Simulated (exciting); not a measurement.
# CsI: the I L₃ edge from the Bethe–Salpeter equation, part 3 of 3

Wanted: the near-edge spectrum and the bound core excitons at the I L₃ edge of CsI.

exciting sodium; X-ray absorption, core-level Bethe-Salpeter equation, exchange and statically screened direct term, Tamm-Dancoff, all-electron LAPW+lo PBEsol.

So far. Step 6 (Exchange alone): Maxima (height): 12.0 eV (1.03). The spectrum is that of the independent-particle run within 1 %. Step 7 (Local-field cutoff): Wall time by task: xsgeneigvec 7.9 s, screen 48 s, scrcoulint 3.7 min, exccoulint 6.9 min, bse 82 s.

## (8) Shipped basis

Changed against the first singlet run: added local orbitals (Ha) from 0.9 to none.

input.xml reads:

```
<input>
  <title>CsI</title>
  <structure speciespath="." autormt="false" epslat="1.0e-5">
    <crystal>
      <basevect>8.6298122917 0.0000000000 0.0000000000</basevect>
      <basevect>0.0000000000 8.6298122917 0.0000000000</basevect>
      <basevect>0.0000000000 0.0000000000 8.6298122917</basevect>
    </crystal>
    <species speciesfile="Cs.xml" rmt="2.464">
      <atom coord="0.0000000000 0.0000000000 0.0000000000"/>
    </species>
    <species speciesfile="I.xml" rmt="2.300">
      <atom coord="0.5000000000 0.5000000000 0.5000000000"/>
    </species>
  </structure>
  <groundstate do="skip" xctype="GGA_PBE_SOL" ngridk="3 3 3" rgkmax="7" gmaxvr="14" nempty="8" swidth="0.001" maxscl="100" epsengy="1e-5"/>
  <xs xstype="BSE" ngridk="3 3 3" ngridq="3 3 3" vkloff="0.097 0.273 0.493" rgkmax="7" nempty="49" gqmax="3" lmaxapwwf="5" lmaxemat="3" broad="0.05659" tevout="true">
    <energywindow intv="163.935 165.552" points="439"/>
    <screening screentype="full" nempty="74"/>
    <BSE xas="true" xasspecies="2" xasatom="1" xasedge="L3" bsetype="singlet" nstlxas="1 45"/>
    <qpointset>
      <qpoint>0 0 0</qpoint>
    </qpointset>
    <plan>
      <doonly task="xsgeneigvec"/>
      <doonly task="writepmatxs"/>
      <doonly task="scrgeneigvec"/>
      <doonly task="scrwritepmat"/>
      <doonly task="screen"/>
      <doonly task="scrcoulint"/>
    </plan>
  </xs>
</input>
```

input.xml for the exchange start (cutoff and plan only) reads:

```
  gqmax="2"
  <plan>
    <doonly task="exccoulint"/>
  </plan>
```

input.xml for the last start (plan only) reads:

```
  <plan>
    <doonly task="bse"/>
  </plan>
```

On the command line:

```sh
$ OMP_NUM_THREADS=1 mpirun -n 4 exciting
$ OMP_NUM_THREADS=1 mpirun -n 4 exciting
$ OMP_NUM_THREADS=4 exciting
```

Numbers of over 12 decimals in the logs are rounded to 6 here.

The program printed:

```text
| EXCITING SODIUM started for task xsgeneigvec ( 301)                          =
One-shot GS runs for BSE calculations
One-shot GS runs for k+qmt/2 grids
Info(xsgeneigvec): Generating eigenvectors for Q-point      1
Info(xsgeneigvec): Generation of eigenvectors finished
| EXCITING SODIUM started for task writepmatxs ( 320)                          =
Info(writepmatxs): Momentum matrix elements finished
| EXCITING SODIUM started for task scrgeneigvec ( 401)                         =
One-shot GS runs for BSE calculations
One-shot GS runs for k+qmt/2 grids
[...]
Info(setup_bse_block): Setting up RR part of hamiltonian
Info(setup_bse_block): Singlet spin state
Info(bse): Diagonalizing RR Hamiltonian (TDA)
Info(bse): Invoking Lapack routine ZHEEVR
      4860 eigen solutions found in the interval:
         i1=       1 i2=    4860
Info(bse): Writing excition energies and oscillator strengths to text file.
Info(makespectrum_dist): Making spectrum using formula for coupling with time reversed AR basis.
Info(makespectrum_dist): Using formalism for vanishing momentum transfer.
Info(writederived): Writing quantities derived from the macroscopic dielectric function.
Info(bselauncher): Spectrum finished for iqmt=  1
Info(bselauncher): All done for BSE type singlet
```

Elapsed: 9.3 min, on 4 MPI ranks of Arm Neoverse V2, shared host.

The spectrum differs from the singlet run by 2 % r.m.s. The highest maximum lies at 10.1 eV (0.99), against 9.8 eV (1.00). The first bright state moves from -0.75 to -0.71 eV. 

| E (eV) | first run | this run |
| --- | --- | --- |
| -11.0 | 0.03 | 0.03 |
| -10.0 | 0.04 | 0.04 |
| -9.0 | 0.04 | 0.04 |
| -8.0 | 0.05 | 0.05 |
| -7.0 | 0.06 | 0.06 |
| -6.0 | 0.08 | 0.07 |
| -5.0 | 0.10 | 0.09 |
| -4.0 | 0.13 | 0.13 |
| -3.0 | 0.19 | 0.18 |
| -2.0 | 0.30 | 0.29 |
| -1.0 | 0.50 | 0.48 |
| 0.0 | 0.68 | 0.67 |
| 1.0 | 0.73 | 0.72 |
| 2.0 | 0.72 | 0.71 |
| 3.0 | 0.75 | 0.74 |
| 4.0 | 0.85 | 0.84 |
| 5.0 | 0.91 | 0.91 |
| 6.0 | 0.90 | 0.90 |
| 7.0 | 0.92 | 0.92 |
| 8.0 | 0.94 | 0.94 |
| 9.0 | 0.96 | 0.95 |
| 10.0 | 1.00 | 0.99 |
| 11.0 | 0.91 | 0.93 |
| 12.0 | 0.80 | 0.82 |
| 13.0 | 0.74 | 0.76 |
| 14.0 | 0.69 | 0.70 |
| 15.0 | 0.68 | 0.66 |
| 16.0 | 0.65 | 0.64 |
| 17.0 | 0.61 | 0.62 |
| 18.0 | 0.59 | 0.58 |
| 19.0 | 0.61 | 0.59 |
| 20.0 | 0.65 | 0.64 |
| 21.0 | 0.62 | 0.62 |

## (9) From independent particles to the full kernel

| level | curve passes 0.15 (eV) | highest maximum (eV) | its height |
| --- | --- | --- | --- |
| IP | -0.3 | 12.0 | 1.03 |
| RPA | -0.3 | 12.0 | 1.03 |
| singlet | -3.6 | 9.8 | 1.00 |

| E (eV) | IP | RPA | singlet |
| --- | --- | --- | --- |
| -12.0 | 0.02 | 0.02 | 0.03 |
| -11.0 | 0.02 | 0.02 | 0.03 |
| -10.0 | 0.02 | 0.02 | 0.04 |
| -9.0 | 0.03 | 0.03 | 0.04 |
| -8.0 | 0.03 | 0.03 | 0.05 |
| -7.0 | 0.03 | 0.03 | 0.06 |
| -6.0 | 0.04 | 0.04 | 0.08 |
| -5.0 | 0.04 | 0.04 | 0.10 |
| -4.0 | 0.05 | 0.05 | 0.13 |
| -3.0 | 0.07 | 0.07 | 0.19 |
| -2.0 | 0.08 | 0.08 | 0.30 |
| -1.0 | 0.12 | 0.12 | 0.50 |
| 0.0 | 0.17 | 0.17 | 0.68 |
| 1.0 | 0.26 | 0.26 | 0.73 |
| 2.0 | 0.36 | 0.36 | 0.72 |
| 3.0 | 0.43 | 0.43 | 0.75 |
| 4.0 | 0.46 | 0.46 | 0.85 |
| 5.0 | 0.53 | 0.53 | 0.91 |
| 6.0 | 0.64 | 0.64 | 0.90 |
| 7.0 | 0.70 | 0.70 | 0.92 |
| 8.0 | 0.74 | 0.74 | 0.94 |
| 9.0 | 0.81 | 0.81 | 0.96 |
| 10.0 | 0.88 | 0.88 | 1.00 |
| 11.0 | 0.98 | 0.98 | 0.91 |
| 12.0 | 1.03 | 1.03 | 0.80 |
| 13.0 | 1.00 | 1.00 | 0.74 |
| 14.0 | 0.96 | 0.96 | 0.69 |
| 15.0 | 0.90 | 0.90 | 0.68 |
| 16.0 | 0.85 | 0.85 | 0.65 |
| 17.0 | 0.82 | 0.82 | 0.61 |
| 18.0 | 0.79 | 0.79 | 0.59 |
| 19.0 | 0.77 | 0.77 | 0.61 |
| 20.0 | 0.78 | 0.78 | 0.65 |
| 21.0 | 0.84 | 0.84 | 0.62 |

## (10) Results

| Quantity | Value |
| --- | --- |
| absorber and edge | I L₃, atom 2 |
| surroundings | 8 Cs at 3.95 Å (cubic, site symmetry m-3m) |
| first bright state | -0.75 eV from the Kohn–Sham onset, on this mesh |
| highest maximum | 9.8 eV |
| cost of the BSE run | 9.3 min on 4 MPI ranks of Arm Neoverse V2, shared host; the last task ran on as many threads |

In words: Is a core exciton bound? Yes on this mesh: the first bright state (over 5 % of the brightest) lies at -0.75 eV from the Kohn–Sham onset and at -1.27 eV from the lowest bare transition of its own mesh. Changing the cutoff of the screened term (bohr⁻¹) from 3 to 4 alters the spectrum by 3 % r.m.s. Changing the added local orbitals (Ha) from 0.9 to none alters the spectrum by 2 % r.m.s. Exchange alone changes the independent-particle spectrum by 0.0 % r.m.s. With 27 k points the binding energies are rough, and fine structure above the first lines is partly noise of the mesh. The kernel cutoff is low for a compact core orbital, so the effect of exchange is a lower bound. The zero comes from the unshifted 3×3×3 ground-state mesh; it is exact only where the band minimum lies on that mesh. The conduction states carry no spin here, so the exchange coupling to the spinor core hole is only partly held. This core level is treated alone, with no coupling to its spin–orbit partner. The Kohn–Sham onset, 4473 eV, is no photon energy (tabulated edge of the element: 4557 eV): the scale needs a rigid shift. No quasiparticle correction widens the gap or stretches the bands. Vibrations and energy-dependent lifetimes are left out. The structure is a published determination, not relaxed.

[Banner, clock and machine lines of the logs are left out without a mark of their own.]

[Logs are printed without paths, hosts, clocks, repeated set-up lines and the standing remarks that a program may print on its own settings, such as how far it seeks lower states.]

[Hosts, paths, dates, database ids (printed as entryN), source tags and the programs' standing remarks are cut or masked in the printed files.]
